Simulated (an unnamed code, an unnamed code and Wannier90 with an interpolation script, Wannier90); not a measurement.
Rows from a G0W0 calculation on CaH2O2 (Portlandite) (unnamed code; G0W0 on LDA, plane waves, PAW; 6×6×4 mesh, 206 empty bands, screening to 140 eV), in eV. Spin-orbit coupling is left out.

```
row      Σx     Σc     Vxc     Z
  A  -26.14   4.33  -20.46  0.77
  B  -24.72   4.42  -18.90  0.76
  C   -6.24  -3.45  -10.98  0.85
```

**Question.** Which rows are filled states and which are empty ones, and how can one tell?

Filled: A and B. Empty: C. The sign of Σc tells: for a filled state bare exchange, which holds its interaction with itself, lies below Vxc (Σx − Vxc is -5.7 eV or lower here) and screening gives part back as a positive Σc. For an empty state Σx lies above Vxc (+4.7 eV or more) and the Coulomb hole leaves Σc negative.

The run (unnamed code, G0W0, LDA, CaH2O2, 5 atoms, k-mesh 6×6×4, cutoff 420 eV, 206 empty bands, screening cutoff 140 eV, contour deformation) took 69 s on 8 threads of Arm Neoverse V2, shared host.

[Paths, hosts, dates, memory and timing lines, banners, echoed tables and standing remarks are left out of the program output.]

[Logs are printed without paths, hosts, clocks, repeated set-up lines and the standing remarks that a program may print on its own settings, such as how far it seeks lower states.]

[Runs of the session that timed out or met a known fault of the program may be left out.]

[Hosts, paths, dates, database ids (printed as entryN), source tags and the programs' standing remarks are cut or masked in the printed files.]
